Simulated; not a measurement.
# Bands by layer and vacuum level of four-layer SnO, part 3 of 4

Aim: the bands that angle-resolved photoemission would see on four-layer SnO, and the vacuum level. Spin–orbit coupling is left out of the bands unless a step names it.

DFT, PBEsol, plane-wave PAW, default files, scalar-relativistic.

So far, work function, upper face (eV): step 3 (relaxing the atoms) 4.15.

### Step 4. Bands by layer (continued)

The intensity has structure finer than the step of the table below, so its rows give means over 1 eV, whole bins alone (the curve runs from -24.0 to 1.38 eV). Peaks (eV: height): O K -8.6: 44.6, -3.2: 99.9; O K, E along x -8.6: 49.9, -3.1: 130; O K, E along y -8.6: 49.9, -3.1: 130; O K, E along z -5.5: 142, -2.0: 61.8.

Shapes are the site's partial DOS without matrix elements, which overweights lines from ligand s bands. Intensity against emission energy less the core level's binding energy, zero at the Fermi level; means over each step; values in % of the unpolarised maximum:

```
emission energy less the core level's binding energy (eV)    O K  O K, E along x  O K, E along y  O K, E along z
                                                      -23  0.142           0.150           0.150           0.127
                                                      -22   2.04            2.17            2.17            1.78
                                                      -21   1.65            1.75            1.75            1.46
                                                      -20  0.355           0.469           0.469           0.126
                                                      -19  0.558           0.787           0.787           0.101
                                                      -18  0.355           0.481           0.481           0.104
                                                      -17  0.135           0.150           0.150           0.106
                                                      -16  0.133           0.136           0.136           0.125
                                                      -15  0.161           0.165           0.165           0.154
                                                      -14  0.206           0.211           0.211           0.197
                                                      -13  0.279           0.286           0.286           0.264
                                                      -12  0.412           0.426           0.426           0.384
                                                      -11  0.759           0.787           0.787           0.702
                                                      -10   5.74            5.99            5.99            5.24
                                                       -9   35.6            40.2            40.2            26.6
                                                       -8   35.4            40.0            40.0            26.2
                                                       -7   43.3            48.0            48.0            33.8
                                                       -6   87.6            74.1            74.1             115
                                                       -5   86.6            68.3            68.3             123
                                                       -4   89.6            94.4            94.4            80.0
                                                       -3   91.6             116             116            42.4
                                                       -2   43.6            37.6            37.6            55.6
                                                       -1   13.7            8.70            8.70            23.8
                                                        0   3.96            2.37            2.37            6.96
```

Window up to 4.0 eV. Shell moments, by row:

| element | shell | occupied states an atom | centre of occupied part (eV) | rms width of occupied part (eV) | centre up to the window's top (eV) | rms width up to the window's top (eV) |
| --- | --- | --- | --- | --- | --- | --- |
| Sn | 5s | 1.58 | -6.517 | 4.429 | -5.104 | 5.273 |
| Sn | 5p | 1.61 | -6.893 | 6.005 | -2.147 | 6.387 |
| Sn | 4d | 9.994 | -21.45 | 1.104 | -21.44 | 1.195 |
| O | 2s | 1.768 | -18.12 | 3.828 | -16.58 | 6.522 |
| O | 2p | 4.973 | -5.093 | 2.544 | -4.505 | 3.203 |

Recipe: projected DOS times atomic cross section and asymmetry factor (unpolarised light, 45° from the beam), occupied states only, Fermi edge at 300 K, a Lorentzian width of 0.2 eV growing by 0 eV per eV of binding energy, and a resolution of 0.2 eV. Each atom is damped by exp[−depth/(λ cos θ)], θ = 0° from the normal, λ from the universal curve. Curves are cut 10 eV under the photon energy, above any shell that the free atom's threshold puts out of reach, or at the lower edge of the window: 11.2 eV at 21.2 eV, 24.1 eV at 60 eV, 24.1 eV at 1486.7 eV and 24.1 eV at 5950 eV. Matrix elements of the solid and inelastic losses aren't modelled, nor non-dipole terms, which matter above 3 keV.

Share of each shell in the spectrum's area (%), by photon energy:

| shell | 21.2 eV | 60 eV | 1486.7 eV | 5950 eV |
| --- | --- | --- | --- | --- |
| Sn 5s | 0.1 | 0.1 | 2.2 | 9.7 |
| Sn 5p | 5.2 | 0.1 | 1.4 | 4.2 |
| Sn 4d | 0.0 | 89.9 | 91.8 | 81.4 |
| O 2s | 0.0 | 1.3 | 3.7 | 4.5 |
| O 2p | 94.7 | 8.6 | 0.9 | 0.3 |

Regions along c: top from 20.9 to 28.4 Å, middle from 12.9 to 19.8 Å.

States with weight above 0.08 nearest the zero at M of the zone, within the window kept, -8.0 to 3.3 eV (levels that the program groups as degenerate share a row):

```
E (eV)  weight, total  weight, top  weight, middle
 -2.61           1.00         0.00            0.99
 -2.61           1.00         0.00            0.99
 -2.55           2.00         1.00            0.00
 -2.54           2.00         1.00            0.00
 -2.25           1.00         0.22            0.48
 -2.25           1.00         0.22            0.48
 -1.86           2.00         0.78            0.22
 -0.22           2.00         0.25            1.04
  0.43           2.00         0.57            0.31
  1.32           2.00         0.44            1.01
```

States with weight above 0.08 nearest the zero at Γ of the zone, within the window kept, -8.0 to 3.3 eV (levels that the program groups as degenerate share a row):

```csv
E (eV),"weight, total","weight, top","weight, middle"
-2.04,1.00,0.26,0.37
-1.12,1.00,0.32,0.33
-0.39,1.00,0.28,0.33
-0.05,1.00,0.10,0.69
1.64,1.00,0.17,0.60
1.67,1.00,0.40,0.19
1.73,1.00,0.38,0.23
1.90,1.00,0.34,0.26
2.25,1.00,0.20,0.55
2.59,1.00,0.11,0.58
```

States with weight above 0.08 nearest the zero at X of the zone, within the window kept, -8.0 to 3.3 eV (levels that the program groups as degenerate share a row):

| E (eV) | weight, total | weight, top | weight, middle |
| --- | --- | --- | --- |
| -2.87 | 1.00 | 0.15 | 0.53 |
| -2.87 | 1.00 | 0.15 | 0.53 |
| -2.47 | 1.00 | 0.28 | 0.24 |
| -2.47 | 1.00 | 0.28 | 0.25 |
| -2.07 | 1.00 | 0.19 | 0.56 |
| -2.07 | 1.00 | 0.19 | 0.56 |
| -1.75 | 1.00 | 0.39 | 0.14 |
| -1.75 | 1.00 | 0.39 | 0.14 |
| 1.76 | 2.00 | 0.98 | 0.01 |
| 2.95 | 1.00 | 0.14 | 0.64 |

The largest force component on a free atom is 0.083 eV/Å. The relaxation held a dispersion term that this run leaves out, so the two needn't agree; the term doesn't enter the levels. At the Fermi level the DOS is 0.70 states/eV a cell, a small value.

### Step 5. A slab without images along the normal

Cutting the Coulomb interaction along the normal removes the images by another route.

The input, input.yaml:

```yaml
crystal:
  lattice:
    - [3.7690399993, -0.0006077052, 0.0]
    - [0.0006094672, 3.769039999, 0.0]
    - [0.0, 0.0, 32.6606438434]
  atoms:
    - { symbol: Sn, position: [0.2499392785, 0.2499392785, 0.7460808162] }
    - { symbol: O, position: [0.2499233734, 0.7499220174, 0.7103876996] }
    - { symbol: O, position: [0.7499220174, 0.2499233734, 0.7103876996] }
    - { symbol: Sn, position: [0.7499461518, 0.7499461518, 0.6746716593] }
    - { symbol: Sn, position: [0.2500334125, 0.2500334125, 0.6051717714] }
    - { symbol: O, position: [0.7500547286, 0.250056432, 0.5697988998] }
    - { symbol: O, position: [0.250056432, 0.7500547286, 0.5697988998] }
    - { symbol: Sn, position: [0.750019019, 0.750019019, 0.5343883538] }
    - { symbol: Sn, position: [0.249980981, 0.249980981, 0.4656116462] }
    - { symbol: O, position: [0.2499452714, 0.749943568, 0.4302011002] }
    - { symbol: O, position: [0.749943568, 0.2499452714, 0.4302011002] }
    - { symbol: Sn, position: [0.7499665875, 0.7499665875, 0.3948282286] }
    - { symbol: Sn, position: [0.2500538482, 0.2500538482, 0.3253283407] }
    - { symbol: O, position: [0.7500766266, 0.2500779826, 0.2896123004] }
    - { symbol: O, position: [0.2500779826, 0.7500766266, 0.2896123004] }
    - { symbol: Sn, position: [0.7500607215, 0.7500607215, 0.2539191838] }
  periodic: [true, true, false]
kpoints:
  mp_grid: { grid: [10, 10, 1] }
scf:
  occupations: { method: fermi_dirac, width: 0.05 }
  n_extra_bands: 15
hamiltonian:
  xc: pbesol
  pseudopotentials: { kind: paw }
output:
  forces: true
  write_potential: true
  volumetric_format: []
  dos:
    projected: true
    de: 0.05
    e_range: [-30, 12]
    method: { smearing: { sigma: 0.15, scheme: gaussian } }
```

Launch:

```sh
dft run input.yaml --threads 4 --pin off --max-ram 14336MiB --backend cpu --events-out ev --progress --plain --runs-dir out
```

Numbers of over 12 decimals in the logs are rounded to 6 here.

The program printed:

```text
Warning: crystal.periodic: the lattice vector that does not repeat stood 0.000° off the slab's normal, 32.661 Å along it as the deck builds it. The run solves the slab on a vector along the normal, 55.949 Å long, with every atom where it was (on the deck's vector they left 16.59 Å outside them, and the widest stretch free of ions among them is 2.27 Å). A fractional position that the run reports is one of the run's ce [...]
crystal.periodic: the lattice vector that does not repeat stood 0.000° off the slab's normal, 32.661 Å along it as the deck builds it. The run solves the slab on a vector along the normal, 55.949 Å long, with every atom where it was (on the deck's vector they left 16.59 Å outside them, and the widest stretch free of ions among them is 2.27 Å). A fractional position that the run reports is one of the run's cell, which [...]
[...]
Crystal: 16 atoms, lattice volume = 794.787 Å³
Basis set: ecut = 420 eV, 15443 PW (Γ), exchange–correlation on 54×54×750 points (8 copies of the dense FFT grid, shifted against one another)
Bands: 95, of which v1, the nominal top of the filled ones, is band 80 counted from 1 (79 counted from 0)
Symmetry: 4 space group operations
[...]
k-points: 31 of 100
[...]
SCF iter   1: F=—  HF=-52085.392925 eV  |F-HF|=—  |Δ(HF+E_count)|=         —  Δρ=8.43e-3  dr2=4.72e-1  ethr=1.77e-3  ⟨swp⟩=10.8  Hψ=16022  notcnv=0  defer=44
[...]
SCF iter   8: F=-52085.284653 eV  HF=-52085.284653 eV  |F-HF|=2.07e-7  |Δ(HF+E_count)|=   2.11e-6  Δρ=3.08e-6  dr2=7.03e-8  ethr=6.25e-11  ⟨swp⟩=27.3  Hψ=37785  notcnv=0
SCF 1 converged in 8 iterations: F = -52085.284653 eV  dr2 = 7.03e-8
[...]
SCF converged after 8 iterations
Free energy (F): -52085.284653 eV
[...]
Internal energy: -52085.278781 eV  (E = F + TS)
E sigma→0 (E₀):  -52085.281717 eV
Entropy (-TS):   -0.005873 eV (-0.367 meV/atom)
Fermi energy:    -4.125480 eV
[...]
--- Forces (eV/Å), atoms counted from 1 ---
  atom   1  Sn    -0.00022240    -0.00022233     0.08311005
  atom   2  O      0.00042561     0.00031231     0.01600644
  atom   3  O      0.00031245     0.00042551     0.01600644
  atom   4  Sn    -0.00017839    -0.00017833     0.07313302
  atom   5  Sn     0.00009463     0.00009460     0.00160427
  atom   6  O     -0.00048735    -0.00066173     0.00097215
  atom   7  O     -0.00066189    -0.00048713     0.00097215
  atom   8  Sn     0.00049065     0.00049049     0.02767565
  atom   9  Sn    -0.00049065    -0.00049049    -0.02767565
  atom  10  O      0.00048735     0.00066173    -0.00097215
  atom  11  O      0.00066189     0.00048713    -0.00097215
  atom  12  Sn    -0.00009463    -0.00009460    -0.00160427
  atom  13  Sn     0.00017839     0.00017833    -0.07313302
  atom  14  O     -0.00042561    -0.00031231    -0.01600644
  atom  15  O     -0.00031245    -0.00042551    -0.01600644
  atom  16  Sn     0.00022240     0.00022233    -0.08311005
  max |Σ_I F_I| component: 1.08e-19 eV/Å
--- Band table (eV; the first three rows and the last of 31) ---
  k-point 0: bands = [... 76 lower, -6.1642, -5.2502, -4.5193, -4.1772, -2.4835, -2.4517, -2.3939, -2.2304, ... 11 higher]
  k-point 1: bands = [... 76 lower, -6.1165, -5.1428, -4.4890, -4.1763, -2.4207, -2.2758, -2.1590, -2.0274, ... 11 higher]
  k-point 2: bands = [... 76 lower, -6.0199, -5.0945, -4.6724, -4.4434, -2.8082, -2.2778, -1.6760, -1.5695, ... 11 higher]
  k-point 30: bands = [... 76 lower, -6.3773, -6.3772, -5.9864, -5.9864, -4.3467, -4.3467, -3.6913, -3.6913, ... 11 higher]
  the weakly bound empty levels are not read free of the cell's end (no_gap_told)
```

Elapsed: 75 s, on 4 threads of Arm Neoverse V1, shared host; peak memory 3 GiB; 4.9 min of CPU time.

This step gave:

```
free energy             : -52085.2847 eV
energy at zero smearing : -52085.2817 eV
Fermi energy            : -4.125 eV
```

Simulated valence spectra by photon energy, shown to 13 eV, since a deeper line would dwarf them at some energies; the 100 % can be that line's tail at the edge; this run's widths, added to any smearing of the DOS itself: Gaussian 0.6 eV, Lorentzian 0.2 eV plus 0.05 an eV of depth. The intensity by binding energy, zero at the Fermi level; values in % of the maximum within 13 eV:

```csv
binding energy (eV),21.2 eV,40.8 eV,150 eV,1486.7 eV,8047.8 eV
-1.0,1.57,1.73,1.79,6.11,2.50
-0.5,2.33,2.42,2.61,7.83,4.24
0.0,5.38,5.07,5.98,15.8,13.3
0.5,10.2,9.65,11.2,27.2,26.4
1.0,17.3,16.2,18.2,41.3,41.1
1.5,32.6,30.9,33.7,67.9,67.8
2.0,54.0,50.7,55.0,99.5,99.4
2.5,74.0,71.4,74.1,89.4,83.0
3.0,98.7,98.3,98.7,71.4,54.3
3.5,94.8,95.3,95.0,56.3,34.1
4.0,88.9,89.5,89.1,52.0,27.5
4.5,85.0,85.5,85.5,51.5,26.0
5.0,85.4,85.9,86.1,56.3,30.1
5.5,92.6,92.1,93.3,69.1,40.9
6.0,89.4,88.5,90.4,76.3,48.7
6.5,69.8,69.1,72.6,74.5,52.2
7.0,44.3,44.3,50.5,70.7,56.8
7.5,32.8,34.8,42.2,72.3,65.3
8.0,34.7,38.1,46.2,84.2,83.5
8.5,38.7,42.8,50.8,95.3,99.2
9.0,33.2,35.7,42.1,84.8,87.7
9.5,17.8,18.7,22.2,53.3,48.6
10.0,7.42,8.24,9.66,31.8,20.7
10.5,3.82,4.76,5.43,25.1,11.0
11.0,2.47,3.50,3.92,24.0,7.77
11.5,-,2.92,3.25,24.8,6.50
12.0,-,2.64,2.94,26.5,5.98
12.5,-,2.51,2.84,28.9,5.88
```

The planar mean, electrostatic potential oscillates, so the rows of the table below give means over windows of 2.5 Å about each position, cut where the curve ends. Its maxima inside the range that stand out by 2 % of the span (Å: eV): 8.4: -1.03, 10.6: -0.916, 11.8: 0.00907, 12.8: -0.969, 15.2: -0.923, 16.3: -0.214, 17.5: -0.921, 19.7: -0.987, 20.9: 0.0192, 22.1: -0.930, 24.3: -1.01. Its minima: 7.8: -2.41, 9.4: -8.82, 11.2: -2.53, 12.4: -2.52, 14.0: -8.98, 15.8: -2.50, 16.9: -2.53, 18.6: -8.97, 20.3: -2.53, 21.5: -2.53, 23.3: -8.80, 24.9: -2.40.

From the Fermi level. Table of planar mean, electrostatic potential by z; means over each step:

| z (Å) | planar mean, electrostatic potential (eV) |
| --- | --- |
| 0.0 | 4.13 |
| 2.5 | 4.13 |
| 5.0 | 4.09 |
| 7.5 | 0.316 |
| 10.0 | -4.67 |
| 12.5 | -2.17 |
| 15.0 | -4.02 |
| 17.5 | -3.50 |
| 20.0 | -2.58 |
| 22.5 | -4.53 |
| 25.0 | -0.204 |
| 27.5 | 4.07 |
| 30.0 | 4.13 |
| 32.5 | 4.13 |
| 35.0 | 4.13 |
| 37.5 | 4.13 |
| 40.0 | 4.13 |
| 42.5 | 4.13 |
| 45.0 | 4.13 |
| 47.5 | 4.13 |
| 50.0 | 4.13 |
| 52.5 | 4.13 |
| 55.0 | 4.13 |

Spectra as before, but with a recipe of its own (widths, and in some runs the light), which changes peak heights and what is resolved: Gaussian 0.6 eV, Lorentzian 0.2 eV plus 0.05 times the binding energy, linear light, analyser at 0°, emission 45° from the normal, Fermi edge at 300 K; some photon energies differ too.

Side by side:

```
                      quantity  this run  base run  difference
work function, lower face (eV)    4.1253    4.1252      1.0e-4
```

The work function move by 0.00 eV at most against the base run, so this change doesn't matter for them.

[end of part 3 of 4]

[Logs are printed without paths, hosts, clocks, repeated set-up lines and the standing remarks that a program may print on its own settings, such as how far it seeks lower states.]

[Hosts, paths, dates, database ids (printed as entryN), source tags and the programs' standing remarks are cut or masked in the printed files.]

[Maps of the electrostatic potential energy from the program leave out the sawtooth potential of an applied field or a dipole correction, so their vacuum need not be flat; work functions include it.]
